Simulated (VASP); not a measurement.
# Ultraviolet absorption of a 10 nm hexagonal boron nitride film: ray optics against the coherent sum

## What is wanted

The design of an ultraviolet detector or filter based on hexagonal boron nitride needs the share of incident light that a thin film absorbs, and the share lost by reflection. The crystal is layered and optically uniaxial. With the layers parallel to the substrate, light at normal incidence has its field in the xy plane, so one in-plane dielectric function ε = ε₁ + iε₂ is enough.

The optical constants below are computed for independent electrons on LDA bands. The starting structure for the runs came from the Crystallography Open Database.

| quantity | symbol | value | unit | origin |
| --- | --- | --- | --- | --- |
| residual pressure of the cell at this level | p | 0 | GPa | computed [1] |
| k-point mesh of the calculation | k | 15×15×5 | – | setting of the run |
| Lorentzian broadening of the spectrum | η | 0.1 | eV | setting of the run |
| least direct gap | E_g^dir | 4.452 | eV | computed [1] |
| photon energy | E | 4.994 | eV | chosen condition |
| ε₁ at that energy | ε_1 | 10.33 | – | computed [1] |
| ε₂ at that energy | ε_2 | 7.599 | – | computed [1] |
| film thickness | d | 10 | nm | chosen condition |
| refractive index of the substrate | n_s | 1.45 | – | chosen condition |

[1] Computed: VASP 6.6.1, plane waves and PAW, Kohn-Sham DFT, LDA.

Constants: hc = 1239.8 eV nm.

## From Maxwell's equations to the film

For a plane wave e^{i(qz − ωt)} in a non-magnetic medium, Maxwell's equations give q² = εω²/c². Writing q = Nω/c with N = n + iκ gives N² = ε, or

n² − κ² = ε₁, 2nκ = ε₂, n² + κ² = |ε|

Adding the first and third relations gives n, and the second then gives κ:

n = √((|ε| + ε₁)/2), κ = ε₂/(2n)

The intensity follows |E|² and decays as e^{−αz}, with α = 2κω/c = 4πκ/λ.

At a face between media 1 and 2, the tangential E and H are continuous. Since H is proportional to NE for a forward wave and to −NE for a backward one, 1 + r = t and N₁(1 − r) = N₂t. Hence

r = (N₁ − N₂)/(N₁ + N₂), R = |r|²

**Ray sum.** Let τ = e^{−αd} be the transmission of one pass. A share 1 − R₁ enters. The first pass absorbs 1 − τ of it and the return pass R₂τ(1 − τ). Each further round trip repeats this pair, weakened by R₁R₂τ². The geometric series gives

A = (1 − R₁)(1 − τ)(1 + R₂τ)/(1 − R₁R₂τ²)

Two approximations enter here. Phases are dropped, and each face is taken to pass exactly 1 − R, although inside an absorbing medium the incident and reflected waves also share a cross term in the energy flow.

**Coherent sum.** Amplitudes are now added, with p = e^{4πiNd/λ} for a round trip. Light re-emerging through the front carries the factor 1 − r₁², and reflection at the front from inside has amplitude −r₁:

r = r₁ + (1 − r₁²)r₂p[1 − r₁r₂p + (r₁r₂p)² − …] = (r₁ + r₂p)/(1 + r₁r₂p)

This is Airy's formula. The transmitted amplitude is summed in the same way, and the absorbed share is 1 − R − T.

**Coating.** For a lossless quarter-wave layer of index n_c on a thick medium, p = −1, and Airy's formula reduces to

r = (N − n_c²)/(N + n_c²)

For negligible κ this vanishes at n_c = √n, with thickness d_c = λ/(4n_c).

## Working

Wavelength and optical constants:

λ = hc/E = 1239.8 eV nm / 4.994 eV = 248.3 nm

|ε| = √(10.33² + 7.599²) = 12.82

n = √((12.82 + 10.33)/2) = 3.402

κ = 7.599/(2 × 3.402) = 1.117

Absorption, with 1 nm⁻¹ = 10⁷ cm⁻¹:

α = 4π × 1.117/(248.3 nm) × 10⁷ = 5.65×10⁵ cm⁻¹

The absorption depth 1/α is therefore about 18 nm. For the film, d = 10 × 10⁻⁷ cm, and

τ = exp(−0.565) = 0.568

Reflectivities of the front and back faces:

R₁ = (2.402² + 1.117²)/(4.402² + 1.117²) = 7.017/20.63 = 0.340

R₂ = (1.952² + 1.117²)/(4.852² + 1.117²) = 5.058/24.79 = 0.204

Absorbed share, first for a single pass and then for all passes:

A₁ = (1 − 0.340)(1 − 0.568) = 0.285

A = 0.660 × 0.432 × (1 + 0.204 × 0.568)/(1 − 0.340 × 0.204 × 0.568²) = 0.3182/0.9776 = 0.325

Coating:

n_c = √3.402 = 1.84

d_c = 248.3 nm/(4 × 1.84) = 33.7 nm

Optical thickness of the film in half wavelengths:

2nd/λ = 2 × 3.402 × 10/248.3 = 0.274

For the coherent sum, the complex amplitudes are evaluated from these constants and put into Airy's formula. In the last row of the table the two columns hold R and T, not real and imaginary parts.

amplitudes for the coherent sum: r = (r₁ + r₂p)/(1 + r₁r₂p), with R = ∣r∣², T = n_s∣t₁t₂∣²∣p∣/∣1 + r₁r₂p∣², t₁ = 1 + r₁, t₂ = 1 + r₂ (from n, κ, d and λ above):

| quantity | real part | imaginary part |
| --- | --- | --- |
| r₁ = (1 − N)/(1 + N) | −0.573 | −0.108 |
| r₂ = (N − n_s)/(N + n_s) | 0.432 | 0.131 |
| p = exp(4πiNd/λ) | −0.0854 | 0.562 |
| R and T of the film | 0.402 | 0.276 |

A = 1 − 0.402 − 0.276 = 0.322

| quantity | estimate | reference | unit | estimate less reference |
| --- | --- | --- | --- | --- |
| absorbed share, all passes | 0.325 | 0.322 (a) | – | +0.0030 (+0.9 %) |
| absorbed share, single pass | 0.285 | 0.322 (a) | – | −0.0370 (−11.5 %) |
| front-face reflectivity, against the reflectance of the whole film | 0.340 | 0.402 (a) | – | −0.0620 (−15.4 %) |

(a) Exact coherent solution for the same film (Airy's formula with the complex index).

## What interference changes

The single-pass estimate is low mainly because it omits light returned by the back face; including it adds 0.040. The full ray sum then lies only 0.003 above the coherent result. Both use the same optical constants, so this tests the optics and not the material data.

The front-face reflectivity falls short of the film's reflectance by 0.062, but not all of that is interference. Even in the ray sum, light returning from the back adds roughly (1 − R₁)²R₂τ² ≈ 0.03. Interference supplies the remaining 0.03 or so, and takes nearly the same amount from transmission. The absorbed share therefore hardly moves.

That balance belongs to this thickness. In a much thinner film the field is that at the bare substrate, 2/(1 + n_s) times the incident one. Dividing the absorbed power ½ωε₀ε₂|E|²d by the incident intensity gives

A → (2πε₂d/λ) × 4/(1 + n_s)²

The ray sum tends instead to αd(1 − R₁)(1 + R₂)/(1 − R₁R₂), with α = 2πε₂/(nλ). With the present constants the coherent limit is between two and three times larger. Near a quarter wave of optical thickness, at about 18 nm, the two reflections add and less light enters, so the ray sum should err on the high side. The 10 nm film lies close to the crossing, and the good agreement doesn't license ray optics for other smooth films of this kind.

## Using the coating

With n_c² = n, the coated front face of a thick crystal keeps a reflectivity κ²/(4n² + κ²), roughly 0.03. The coating thus removes most of the front reflection but cannot cancel it, because κ is not small; the true optimum has a somewhat different index and thickness. On the 10 nm film, light from the back face also returns, so the coating has to be designed with the coherent sum for the whole stack.

## The answer and its limiting input

For the computed crystal, the coherent values are the ones to use: the film absorbs a share of 0.322 and reflects 0.402. For a real film at this wavelength they are not safe design values. The photon lies only 0.542 eV above the computed direct gap, and LDA commonly places the gap of a wide-gap insulator too low by more than that. The real film may well be nearly transparent here. Excitons, which are strong in this layered crystal, lower the onset and concentrate absorption near it, but they are absent from these constants. Phonon-assisted absorption across the indirect gap is also left out; it is normally much weaker than direct absorption.

The limiting input is therefore ε₂ at the working wavelength, through the position and shape of the absorption edge. When ε₂ is small, 1 − τ ≈ αd and the absorbed share falls in proportion to ε₂. An edge lying above the photon energy would thus take the result from about a third to almost nothing.

A better value needs quasiparticle bands with the electron–hole interaction included, converged in the k-point mesh. Alternatively, ellipsometry on the actual film would give n, κ and d together, and Airy's formula would do the rest.

Wall times in the study that this comes from, which may hold more runs than are used here (VASP, LDA, BN, 4 atoms, cutoff 520 eV), all on 4 MPI ranks of Intel Xeon Platinum 8259CL at 2.50GHz (Skylake/Cascade Lake), shared host:

| run | k-mesh | runs | wall time |
| --- | --- | --- | --- |
| cell relaxation | 10×10×4 | 2 | 9.2 to 40 s each |
| SCF and optical response | 15×15×5 | 1 | 36 s |
